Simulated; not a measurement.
**The complex V_Al-V_O in TiAl2O5 (Cmcm) at charge 0**

One charge state (0) of a complex in TiAl2O5 (Cmcm), run in a cell of 96 host atoms with 1 Al and 1 O taken out.

Main program and level: unnamed code; plane-wave PAW DFT, PBEsol; relaxation and single points of a defect supercell.

**1. The structure**

The cell holds 94 atoms: 12 Ti, 23 Al and 59 O. Cell: a = 10.812 Å, b = 10.030 Å, c = 9.641 Å, α = 90.0°, β = 90.0°, γ = 111.1°. It derives from TiAl2O5 (space group Cmcm). Nearest the centre at fractional (0.484, 0.452, 0.586): O46 at 1.97 Å, O40 at 2.23 Å, O9 at 2.23 Å, Al53 at 2.24 Å, O45 at 2.36 Å, Ti49 at 2.69 Å, O41 at 2.88 Å, O59 at 2.98 Å.

Known beforehand: the electronic dielectric constant, (4.04, 4.01, 4.42), and the static one, (10.47, 9.50, 23.16), computed on the host (DFPT, PBEsol).

The cell's shortest repeat is 9.6 Å.

The total moment is held at 1 μB.

**2. Relaxing the atoms, PBEsol**

Each atom starts 0.05 Å or so off its site in a random direction. Forces are taken at the zone centre alone. The electron count is odd, so at least one spin is unpaired; this run locks the moment at 1 μB.

A first try with fixed occupations did not converge (60 cycles in all, 72 s). This run has a Fermi–Dirac width of 0.01 eV.

q0_M1.relax_smeared/input.yaml

```yaml
crystal:
  lattice:
    - [-10.81153327, 0.0, 0.0]
    - [3.60384442, -9.36046466, 0.0]
    - [0.0, 0.0, 9.64149422]
  atoms:
    - { symbol: Ti, position: [0.10503818, 0.31511455, 0.25] }
    - { symbol: Ti, position: [0.22829515, 0.18488545, 0.75] }
[... 2 atom lines left out ...]
    - { symbol: Al, position: [0.11974583, 0.3592375, 0.55614979] }
    - { symbol: Al, position: [0.2135875, 0.1407625, 0.44385021] }
[... 1 atom line left out ...]
    - { symbol: O, position: [0.27078353, 0.31235059, 0.93325666] }
    - { symbol: O, position: [0.27078353, 0.31235059, 0.56674334] }
    - { symbol: O, position: [0.0625498, 0.18764941, 0.43325666] }
[... 2 atom lines left out ...]
    - { symbol: O, position: [0.24526147, 0.2357844, 0.25] }
    - { symbol: O, position: [0.08807187, 0.2642156, 0.75] }
    - { symbol: O, position: [0.15177377, 0.4553213, 0.38239659] }
    - { symbol: O, position: [0.18155957, 0.0446787, 0.61760341] }
[... 1 atom line left out ...]
    - { symbol: Ti, position: [0.22829515, 0.68488545, 0.75] }
[... 3 atom lines left out ...]
    - { symbol: Al, position: [0.2135875, 0.6407625, 0.44385021] }
[... 5 atom lines left out ...]
    - { symbol: O, position: [0.18155957, 0.5446787, 0.88239659] }
[... 3 atom lines left out ...]
    - { symbol: O, position: [0.18155957, 0.5446787, 0.61760341] }
    - { symbol: Ti, position: [0.43837152, 0.31511455, 0.25] }
    - { symbol: Ti, position: [0.56162848, 0.18488545, 0.75] }
    - { symbol: Al, position: [0.45307917, 0.3592375, 0.94385021] }
[... 1 atom line left out ...]
    - { symbol: Al, position: [0.54692083, 0.1407625, 0.44385021] }
[... 1 atom line left out ...]
    - { symbol: O, position: [0.60411686, 0.31235059, 0.93325666] }
    - { symbol: O, position: [0.60411686, 0.31235059, 0.56674334] }
    - { symbol: O, position: [0.39588314, 0.18764941, 0.43325666] }
    - { symbol: O, position: [0.4851071, 0.4553213, 0.11760341] }
[... 1 atom line left out ...]
    - { symbol: O, position: [0.5785948, 0.2357844, 0.25] }
    - { symbol: O, position: [0.4214052, 0.2642156, 0.75] }
    - { symbol: O, position: [0.4851071, 0.4553213, 0.38239659] }
    - { symbol: O, position: [0.5148929, 0.0446787, 0.61760341] }
[... 1 atom line left out ...]
    - { symbol: Ti, position: [0.56162848, 0.68488545, 0.75] }
[... 2 atom lines left out ...]
    - { symbol: Al, position: [0.45307917, 0.8592375, 0.55614979] }
    - { symbol: Al, position: [0.54692083, 0.6407625, 0.44385021] }
[... 2 atom lines left out ...]
    - { symbol: O, position: [0.60411686, 0.81235059, 0.56674334] }
    - { symbol: O, position: [0.39588314, 0.68764941, 0.43325666] }
[... 1 atom line left out ...]
    - { symbol: O, position: [0.5148929, 0.5446787, 0.88239659] }
    - { symbol: O, position: [0.5785948, 0.7357844, 0.25] }
    - { symbol: O, position: [0.4214052, 0.7642156, 0.75] }
[... 5 atom lines left out ...]
    - { symbol: Al, position: [0.7864125, 0.3592375, 0.55614979] }
[... 4 atom lines left out ...]
    - { symbol: O, position: [0.72921647, 0.18764941, 0.43325666] }
[... 3 atom lines left out ...]
    - { symbol: O, position: [0.75473853, 0.2642156, 0.75] }
    - { symbol: O, position: [0.81844043, 0.4553213, 0.38239659] }
[... 2 atom lines left out ...]
    - { symbol: Ti, position: [0.89496182, 0.68488545, 0.75] }
[... 2 atom lines left out ...]
    - { symbol: Al, position: [0.7864125, 0.8592375, 0.55614979] }
    - { symbol: Al, position: [0.88025417, 0.6407625, 0.44385021] }
[... 3 atom lines left out ...]
    - { symbol: O, position: [0.72921647, 0.68764941, 0.43325666] }
[... 1 atom line left out ...]
    - { symbol: O, position: [0.84822623, 0.5446787, 0.88239659] }
[... 1 atom line left out ...]
    - { symbol: O, position: [0.75473853, 0.7642156, 0.75] }
[... 1 atom line left out ...]
    - { symbol: O, position: [0.84822623, 0.5446787, 0.61760341] }
  host:
    repeats: [3, 2, 1]
    atoms:
      - { symbol: Ti, position: [0.31511455, 0.6302291, 0.25] }
      - { symbol: Ti, position: [0.68488545, 0.3697709, 0.75] }
      # ... 14 more atoms of the perfect host
basis:
  ecutwfc: 420
  xc_grid: 2
hamiltonian:
  xc: pbesol
kpoints:
  mp_grid: { grid: [1, 1, 1] }
magnetization:
  spin_polarized: true
  initial_magnetization: 1
  spin_locking: { lock_magnetization: hard }
scf:
  occupations: { method: fermi_dirac, width: 0.01 }
  max_iter: 60
output:
  forces: true
  charged_corrections:
    epsilon: [4.04, 4.01, 4.42]
    static_epsilon: [10.47, 9.5, 23.16]
    defect_position: [0.483968, 0.451903, 0.586257]
relax:
  f_tol: 0.02
  max_steps: 80
  random_displacement: { amplitude: 0.05, seed: 6940 }
checkpoint:
  write: "../q0_M1.relax_smeared.run"
  compress: false
  write_wavefunctions: true
  write_every: 100000
```

On the command line:

```bash
dft run input.yaml --threads 4 --pin off --max-ram 6594MiB --backend cpu --events-out ev --progress --plain --runs-dir out
```

Numbers of over 12 decimals in the logs are rounded to 6 here.

What it wrote:

```text
[... repeated set-up lines and file paths are left out, and long positions are rounded to six places ...]
Engine: dft, aarch64-unknown-linux-gnu
Pseudopotentials: kind: paw
Pseudopotential: Ti, paw, valence charge 12, recommended cutoff 420 eV (normal), Ti.paw
Pseudopotential: Al, paw, valence charge 3, recommended cutoff 420 eV (normal), Al.paw
Pseudopotential: O, paw, valence charge 6, recommended cutoff 420 eV (normal), O.paw
Functional definition: PBEsol
  exchange = pbesol_x
  correlation = pbesol_c
Crystal: 94 atoms, lattice volume = 975.729 Å³
Basis set: ecut = 420 eV, 19047 PW (Γ), exchange–correlation on 150×144×144 points (8 copies of the dense FFT grid, shifted against one another)
Bands: 378, of which v1, the nominal top of the filled ones, is band 284 counted from 1 (283 counted from 0)
Symmetry: 1 space group operations
k-points: 1
Non-local potential: Ti, projectors of the file, l = 0: 3, l = 1: 2, l = 2: 3, l = 3: 1
Non-local potential: Al, projectors of the file, l = 0: 2, l = 1: 2, l = 2: 1
Non-local potential: O, projectors of the file, l = 0: 2, l = 1: 2, l = 2: 1
PAW form: soft (Blöchl's): semilocal exchange-correlation on the pseudo side does not see the compensation charge
PAW frozen core: Ti, regenerated for the run's functional, and the local potential with it (the file was generated under x = pbe(κ = 0.804, μ = 0.219515), c = pbe(β = 0.066725))
PAW frozen core: Al, regenerated for the run's functional, and the local potential with it (the file was generated under x = pbe(κ = 0.804, μ = 0.219515), c = pbe(β = 0.066725))
PAW frozen core: O, regenerated for the run's functional, and the local potential with it (the file was generated under x = pbe(κ = 0.804, μ = 0.219515), c = pbe(β = 0.066725))
PAW one-centre angular grid: Ti, 590 points (default); XC on 64 Gauss nodes
PAW one-centre angular grid: Al, 110 points (default); XC on 64 Gauss nodes
PAW one-centre angular grid: O, 110 points (default); XC on 64 Gauss nodes
Initial density: superposition of atomic densities (chi_scale 0.1, normalization cell, long waves kept (reshape's long-wave potential 0.13 eV rms))
Starting moments: Σ|m| = 1 μB on 94 of 94 sites
Initial wavefunctions: pseudopotential atomic-orbital guess
Functional: x = pbesol(κ = 0.804, μ = 0.123457), c = pbesol(β = 0.046)
SCF iter   1: F=—  HF=-74999.139777 eV  |F-HF|=—  |Δ(HF+E_count)|=         —  Δρ=4.50e-2 (↑4.23e-2 ↓4.50e-2)  dr2=1.08e2  dr2_m=5.62e-1  M=1.000 μB ∫|m|=1.048 μB  β_m=0.30  ethr=3.10e-3  ⟨swp⟩=6.0  Hψ=2906  notcnv=0  defer=156
preconditioner: auto → Resta (q_TF=auto, 2.492 Å⁻¹)  ε∞=5.5  [insulator: Δε(μ)=0.320 eV  Ē_g=12.202 eV  σ=0.010 eV  W_gap=1.00  n_scr=250 (ndim 8)  ℏωp=25.8 eV  f_vac=0.004  D(μ)=0.00/eV (n_scr^D=0)  ε∞_Penn≈5.5]
spin=Collinear: Resta preconditioning applied to the charge; magnetization (m = ρ↑ − ρ↓) channel mixes plain (no charge-response kernel on spin).
SCF iter   2: F=—  HF=-74980.552314 eV  |F-HF|=—  |Δ(HF+E_count)|=    1.86e1  Δρ=2.86e-2 (↑2.70e-2 ↓2.86e-2)  dr2=3.94e1  dr2_m=2.69e-1  M=1.000 μB ∫|m|=1.059 μB  β_m=0.46  ethr=3.10e-3  ⟨swp⟩=2.0  Hψ=1225  notcnv=0  defer=179
SCF iter   3: F=—  HF=-74974.192001 eV  |F-HF|=—  |Δ(HF+E_count)|=    6.36e0  Δρ=3.47e-2 (↑3.47e-2 ↓3.04e-2)  dr2=4.99e1  dr2_m=7.32e-1  M=1.000 μB ∫|m|=1.334 μB  β_m=0.39  ethr=3.10e-3  ⟨swp⟩=3.0  Hψ=1164  notcnv=0  defer=180
SCF iter   4: F=—  HF=-74970.549237 eV  |F-HF|=—  |Δ(HF+E_count)|=    3.64e0  Δρ=1.54e-2 (↑1.30e-2 ↓1.54e-2)  dr2=7.31e0  dr2_m=2.74e-1  M=1.000 μB ∫|m|=1.128 μB  β_m=0.39  ethr=3.10e-3  ⟨swp⟩=3.0  Hψ=1425  notcnv=0  defer=178
SCF iter   5: F=—  HF=-74969.901403 eV  |F-HF|=—  |Δ(HF+E_count)|=   6.48e-1  Δρ=1.23e-2 (↑7.98e-3 ↓1.23e-2)  dr2=3.60e0  dr2_m=2.19e-1  M=1.000 μB ∫|m|=1.152 μB  β_m=0.40  ethr=1.29e-3  ⟨swp⟩=2.5  Hψ=1420  notcnv=0  defer=180
SCF iter   6: F=—  HF=-74969.749072 eV  |F-HF|=—  |Δ(HF+E_count)|=   1.52e-1  Δρ=1.08e-2 (↑5.00e-3 ↓1.08e-2)  dr2=1.79e0  dr2_m=2.78e-1  M=1.000 μB ∫|m|=1.173 μB  β_m=0.41  ethr=6.36e-4  ⟨swp⟩=2.0  Hψ=942  notcnv=0  defer=180
SCF iter   7: F=—  HF=-74969.732934 eV  |F-HF|=—  |Δ(HF+E_count)|=   1.61e-2  Δρ=1.07e-2 (↑3.25e-3 ↓1.07e-2)  dr2=1.73e0  dr2_m=2.03e-1  M=1.000 μB ∫|m|=1.167 μB  β_m=0.35  ethr=3.15e-4  ⟨swp⟩=2.0  Hψ=956  notcnv=0  defer=180
SCF iter   8: F=—  HF=-74969.711548 eV  |F-HF|=—  |Δ(HF+E_count)|=   2.14e-2  Δρ=1.01e-2 (↑1.98e-3 ↓1.01e-2)  dr2=1.01e0  dr2_m=2.69e-1  M=1.000 μB ∫|m|=1.179 μB  β_m=0.40  ethr=3.05e-4  ⟨swp⟩=2.0  Hψ=881  notcnv=0  defer=180
SCF iter   9: F=—  HF=-74969.727182 eV  |F-HF|=—  |Δ(HF+E_count)|=   1.56e-2  Δρ=5.39e-3 (↑1.34e-3 ↓5.39e-3)  dr2=3.39e-1  dr2_m=6.62e-2  M=1.000 μB ∫|m|=1.163 μB  β_m=0.39  ethr=1.79e-4  ⟨swp⟩=2.0  Hψ=595  notcnv=0  defer=180
SCF iter  10: F=—  HF=-74969.726596 eV  |F-HF|=—  |Δ(HF+E_count)|=   5.86e-4  Δρ=4.74e-3 (↑6.13e-4 ↓4.74e-3)  dr2=2.45e-1  dr2_m=5.38e-2  M=1.000 μB ∫|m|=1.156 μB  β_m=0.43  ethr=5.97e-5  ⟨swp⟩=2.0  Hψ=597  notcnv=0  defer=180
SCF iter  11: F=—  HF=-74969.734762 eV  |F-HF|=—  |Δ(HF+E_count)|=   8.17e-3  Δρ=4.14e-3 (↑3.83e-4 ↓4.14e-3)  dr2=1.89e-1  dr2_m=3.78e-2  M=1.000 μB ∫|m|=1.159 μB  β_m=0.48  ethr=4.33e-5  ⟨swp⟩=2.0  Hψ=661  notcnv=0  defer=180
SCF iter  12: F=—  HF=-74969.733214 eV  |F-HF|=—  |Δ(HF+E_count)|=   1.55e-3  Δρ=7.74e-4 (↑3.21e-4 ↓7.74e-4)  dr2=1.05e-2  dr2_m=1.17e-3  M=1.000 μB ∫|m|=1.152 μB  β_m=0.54  ethr=3.34e-5  ⟨swp⟩=1.0  Hψ=723  notcnv=0  defer=180
SCF iter  13: F=—  HF=-74969.735037 eV  |F-HF|=—  |Δ(HF+E_count)|=   1.82e-3  Δρ=1.05e-3 (↑2.45e-4 ↓1.05e-3)  dr2=1.44e-2  dr2_m=2.27e-3  M=1.000 μB ∫|m|=1.155 μB  β_m=0.54  ethr=1.86e-6  ⟨swp⟩=2.0  Hψ=1152  notcnv=0  defer=180
SCF iter  14: F=—  HF=-74969.735392 eV  |F-HF|=—  |Δ(HF+E_count)|=   3.55e-4  Δρ=7.59e-4 (↑1.13e-4 ↓7.59e-4)  dr2=6.79e-3  dr2_m=1.24e-3  M=1.000 μB ∫|m|=1.155 μB  β_m=0.51  ethr=1.86e-6  ⟨swp⟩=2.0  Hψ=1023  notcnv=0  defer=180
SCF iter  15: F=—  HF=-74969.737174 eV  |F-HF|=—  |Δ(HF+E_count)|=   1.78e-3  Δρ=2.30e-4 (↑5.43e-5 ↓2.30e-4)  dr2=7.13e-4  dr2_m=1.02e-4  M=1.000 μB ∫|m|=1.156 μB  β_m=0.51  ethr=1.20e-6  ⟨swp⟩=2.0  Hψ=678  notcnv=0  defer=180
SCF iter  16: F=—  HF=-74969.737309 eV  |F-HF|=—  |Δ(HF+E_count)|=   1.34e-4  Δρ=3.96e-4 (↑3.94e-5 ↓3.96e-4)  dr2=1.85e-3  dr2_m=3.15e-4  M=1.000 μB ∫|m|=1.159 μB  β_m=0.38  ethr=1.26e-7  ⟨swp⟩=2.0  Hψ=936  notcnv=0  defer=180  recentre
SCF iter  17: F=—  HF=-74969.737252 eV  |F-HF|=—  |Δ(HF+E_count)|=   5.69e-5  Δρ=1.38e-4 (↑2.94e-5 ↓1.38e-4)  dr2=2.48e-4  dr2_m=4.02e-5  M=1.000 μB ∫|m|=1.157 μB  β_m=0.39  ethr=1.26e-7  ⟨swp⟩=2.0  Hψ=935  notcnv=0  defer=180
[...]
relax step   7: F+E_penalty+E_count = -74974.79952800 eV  Δ(F+E_penalty+E_count) = -1.742e-3 eV  max|allowed force component| = 3.899e-2 eV/Å  Δτ_max = 0.0079 Å  (14 SCF iters, accepted)
relax step   8: F+E_penalty+E_count = -74974.80003725 eV  Δ(F+E_penalty+E_count) = -5.092e-4 eV  max|allowed force component| = 2.806e-2 eV/Å  Δτ_max = 0.0040 Å  (11 SCF iters, accepted)
SCF iter   1: F=—  HF=-74974.801919 eV  |F-HF|=—  |Δ(HF+E_count)|=         —  Δρ=3.25e-3 (↑9.84e-5 ↓3.25e-3)  dr2=1.38e-1  dr2_m=2.36e-2  M=1.000 μB ∫|m|=1.149 μB  β_m=0.30  ethr=4.52e-5  ⟨swp⟩=3.0  Hψ=1230  notcnv=0  defer=178
SCF iter   2: F=—  HF=-74974.826462 eV  |F-HF|=—  |Δ(HF+E_count)|=   2.45e-2  Δρ=6.71e-3 (↑6.64e-4 ↓6.71e-3)  dr2=6.35e-1  dr2_m=8.71e-2  M=1.000 μB ∫|m|=1.153 μB  β_m=0.18  ethr=2.43e-5  ⟨swp⟩=2.0  Hψ=953  notcnv=0  defer=178  recentre
SCF iter   3: F=—  HF=-74974.799158 eV  |F-HF|=—  |Δ(HF+E_count)|=   2.73e-2  Δρ=6.10e-4 (↑1.65e-4 ↓6.10e-4)  dr2=6.76e-3  dr2_m=5.59e-4  M=1.000 μB ∫|m|=1.145 μB  β_m=0.16  ethr=2.43e-5  ⟨swp⟩=2.0  Hψ=631  notcnv=0  defer=178
SCF iter   4: F=—  HF=-74974.798895 eV  |F-HF|=—  |Δ(HF+E_count)|=   2.63e-4  Δρ=2.27e-4 (↑1.40e-4 ↓2.27e-4)  dr2=1.24e-3  dr2_m=3.73e-5  M=1.000 μB ∫|m|=1.145 μB  β_m=0.28  ethr=1.19e-6  ⟨swp⟩=1.5  Hψ=591  notcnv=0  defer=178
SCF iter   5: F=—  HF=-74974.798956 eV  |F-HF|=—  |Δ(HF+E_count)|=   6.11e-5  Δρ=7.19e-4 (↑6.05e-5 ↓7.19e-4)  dr2=6.43e-3  dr2_m=1.26e-3  M=1.000 μB ∫|m|=1.146 μB  β_m=0.29  ethr=2.18e-7  ⟨swp⟩=2.0  Hψ=922  notcnv=0  defer=178  recentre
SCF iter   6: F=—  HF=-74974.798814 eV  |F-HF|=—  |Δ(HF+E_count)|=   1.42e-4  Δρ=3.94e-5 (↑3.33e-5 ↓3.94e-5)  dr2=2.51e-5  dr2_m=7.37e-6  M=1.000 μB ∫|m|=1.145 μB  β_m=0.35  ethr=2.18e-7  ⟨swp⟩=2.0  Hψ=596  notcnv=0  defer=178
SCF iter   7: F=—  HF=-74974.800461 eV  |F-HF|=—  |Δ(HF+E_count)|=   1.65e-3  Δρ=5.28e-5 (↑1.08e-5 ↓5.28e-5)  dr2=4.40e-5  dr2_m=7.20e-6  M=1.000 μB ∫|m|=1.145 μB  β_m=0.35  ethr=4.43e-9  ⟨swp⟩=2.0  Hψ=1066  notcnv=0  defer=178
SCF iter   8: F=—  HF=-74974.800460 eV  |F-HF|=—  |Δ(HF+E_count)|=   7.76e-7  Δρ=2.95e-5 (↑4.12e-6 ↓2.95e-5)  dr2=1.46e-5  dr2_m=1.83e-6  M=1.000 μB ∫|m|=1.145 μB  β_m=0.40  ethr=4.43e-9  ⟨swp⟩=1.5  Hψ=579  notcnv=0  defer=178
SCF iter   9: F=—  HF=-74974.800460 eV  |F-HF|=—  |Δ(HF+E_count)|=   1.64e-7  Δρ=7.92e-6 (↑1.50e-6 ↓7.92e-6)  dr2=9.78e-7  dr2_m=1.39e-7  M=1.000 μB ∫|m|=1.145 μB  β_m=0.46  ethr=2.58e-9  ⟨swp⟩=1.0  Hψ=578  notcnv=0  defer=178
SCF iter  10: F=—  HF=-74974.800460 eV  |F-HF|=—  |Δ(HF+E_count)|=   4.50e-8  Δρ=2.82e-6 (↑1.30e-6 ↓2.82e-6)  dr2=1.09e-7  dr2_m=1.77e-8  M=1.000 μB ∫|m|=1.145 μB  β_m=0.52  ethr=1.73e-10  ⟨swp⟩=2.0  Hψ=769  notcnv=0  defer=178
iter 11 did not close the SCF: its close was put off for a magnetic moment that had not settled (scf_convergence_deferred on its scf_iter line)
SCF iter  11: F=-74974.800460 eV  HF=-74974.800460 eV  |F-HF|=7.65e-9  |Δ(HF+E_count)|=   1.28e-8  Δρ=1.08e-6 (↑5.00e-7 ↓1.08e-6)  dr2=1.97e-8  dr2_m=2.27e-9  M=1.000 μB ∫|m|=1.145 μB  β_m=0.52  ethr=1.76e-11  ⟨swp⟩=3.0  Hψ=1671  notcnv=0
SCF iter  12: F=-74974.800460 eV  HF=-74974.800460 eV  |F-HF|=4.80e-10  |Δ(HF+E_count)|=   3.22e-9  Δρ=4.99e-7 (↑2.47e-7 ↓4.99e-7)  dr2=4.10e-9  dr2_m=6.09e-10  M=1.000 μB ∫|m|=1.145 μB  ethr=3.48e-12  ⟨swp⟩=1.0  Hψ=1828  notcnv=0
SCF 9 converged in 12 iterations: F = -74974.800460 eV  dr2 = 4.10e-9
relax step   9: F+E_penalty+E_count = -74974.80046006 eV  Δ(F+E_penalty+E_count) = -4.228e-4 eV  max|allowed force component| = 1.796e-2 eV/Å  Δτ_max = 0.0032 Å  (12 SCF iters, accepted)
NSCF: frozen V_eff on 1 k-points
the band table was solved once a step of the walk had ended and its energy, with any forces and stress, was formed, with the checks that follow a solve (3228 applications of the Hamiltonian). They found nothing against the state; [...]
SCF converged after 12 iterations
Stability checked in part: among states of this total moment the steps that led to this state did not find it unstable. No probe was made; neither looks for a lower state of another moment (fixed_total_moment; see scf.lower_state_search)
Magnetization: 1.0000 μB (284.0000 up, 283.0000 down)
Absolute magnetization: 1.1485 μB (∫|ρ↑−ρ↓|, with the PAW one-centre terms)
Spin contamination: 0.0032 ħ² per cell (⟨S²⟩ above its minimum at these occupations)
Per-site moments (μB) at R_I (Å): [(-0.0003191, 0.757538), (-0.00774834, 0.764169), (5.5167471199673845e-5, 0.754359), [... 91 left out ...]
Free energy (F): -74974.800460 eV
Harris-Foulkes:  -74974.800460 eV  (|F-HF|=4.80e-10)
Internal energy: -74974.799314 eV  (E = F + TS)
E sigma→0 (E₀):  -74974.799887 eV
Entropy (-TS):   -0.001146 eV (-0.012 meV/atom)
Fermi energy:    6.697414 (↑ 7.881166, ↓ 6.697408) eV
--- Per-component energies (eV) ---
  E_band       = -2941.424547
  E_kinetic    = 14328.282128
  E_local      = -37703.326080  (includes V_loc(G=0)·N_el)
  E_nonlocal   = 3111.040985
  E_hartree    = 14637.294621
  E_xc         = -6432.447822
  E_vxc        = -7735.289333  (∫ρ·V_xc dr)
  E_paw        = -31711.247177  (= ΣΔE_a)
  E_vpaw       = -4216.869044  (= ΣTr[D̂ρ^β])
  E_aug_tail   = 0.147806  (compensation charges beyond the density's cutoff)
  E_ewald      = -31208.738573
  E_core_change = 4.194796  (= ΣΔE_core)
  E_smearing   = -0.001146  (= −TS)
  E_closure    = 0.000000  (closes the sum)
  Σ components = -74974.800460   (vs F -74974.800460, Δ=0.00e0)
--- Forces (eV/Å), atoms counted from 1 ---
  atom   1  Ti     0.00279741    -0.00339643    -0.00658485
  atom   2  Ti     0.00859097     0.01032085     0.01796434
  [... 6 atoms left out ...]
  atom   9  O      0.00596348    -0.00120198    -0.00902993
  [... 30 atoms left out ...]
  atom  40  O     -0.00755473     0.00507451     0.00694523
  atom  41  O     -0.01030190     0.00324452    -0.01165939
  [... 3 atoms left out ...]
  atom  45  O     -0.00278082    -0.00318224    -0.00159361
  atom  46  O      0.00269761    -0.00898068     0.00199364
  [... 2 atoms left out ...]
  atom  49  Ti    -0.00395244     0.01228164    -0.00280409
  [... 3 atoms left out ...]
  atom  53  Al     0.00107222     0.00621745    -0.00459852
  [... 3 atoms left out ...]
  atom  57  O      0.00017651     0.00064307     0.00163868
  [... 1 atom left out ...]
  atom  59  O     -0.00035567    -0.00075860    -0.00423746
  [... 28 atoms left out ...]
  atom  88  O     -0.00353376    -0.00230889     0.00150336
  [... 6 atoms left out ...]
  max |Σ_I F_I| component: 2.45e-5 eV/Å
--- Band table (eV) ---
  k-point 0 ↑: bands = ["-49.8799", "-49.6241", "-49.5498", "-49.5133", [... 370 left out ...] "17.0893", "17.3065", "17.3547", "17.4475"]
  k-point 0 ↓: bands = ["-49.8801", "-49.6247", "-49.5491", "-49.5136", [... 370 left out ...] "17.0950", "17.3129", "17.3649", "17.4614"]
--- Relaxed structure (9 steps of the walk, 9 accepted, 0 SCFs on fresh bases) ---
  F+E_penalty+E_count = -74974.80046006 eV   max|allowed force component| = 1.796e-2 eV/Å
  atoms:
    - { symbol: Ti, position: [0.105827, 0.314580, 0.250121] }
    - { symbol: Ti, position: [0.234053, 0.188948, 0.746214] }
    [... 6 atoms left out ...]
    - { symbol: O, position: [0.258362, 0.298786, 0.568642] }
    [... 30 atoms left out ...]
    - { symbol: O, position: [0.607033, 0.298433, 0.571717] }
    - { symbol: O, position: [0.392104, 0.170617, 0.415675] }
    [... 3 atoms left out ...]
    - { symbol: O, position: [0.417809, 0.253226, 0.770428] }
    - { symbol: O, position: [0.488070, 0.462803, 0.381886] }
    [... 2 atoms left out ...]
    - { symbol: Ti, position: [0.569371, 0.708830, 0.770479] }
    [... 3 atoms left out ...]
    - { symbol: Al, position: [0.548291, 0.645371, 0.419412] }
    [... 3 atoms left out ...]
    - { symbol: O, position: [0.395278, 0.684953, 0.431211] }
    [... 1 atom left out ...]
    - { symbol: O, position: [0.515608, 0.546422, 0.862057] }
    [... 28 atoms left out ...]
    - { symbol: O, position: [0.728413, 0.685113, 0.430409] }
    [... 6 atoms left out ...]
```

Elapsed: 3.6 min, on 4 threads of Arm Neoverse V2, shared host; peak memory 2.4 GiB; 14 min of CPU time.

(Part 1 of 2 ends here.)

[Logs are printed without paths, hosts, clocks, repeated set-up lines and the standing remarks that a program may print on its own settings, such as how far it seeks lower states.]

[Hosts, paths, dates, database ids (printed as entryN), source tags and the programs' standing remarks are cut or masked in the printed files.]

[A defect's name tells the site on which it was built; relaxed atoms can leave that site.]

[For some hosts the program warned that the k-mesh of the response run may be too coarse for force constants and the static dielectric constant; such warnings are not shown here.]
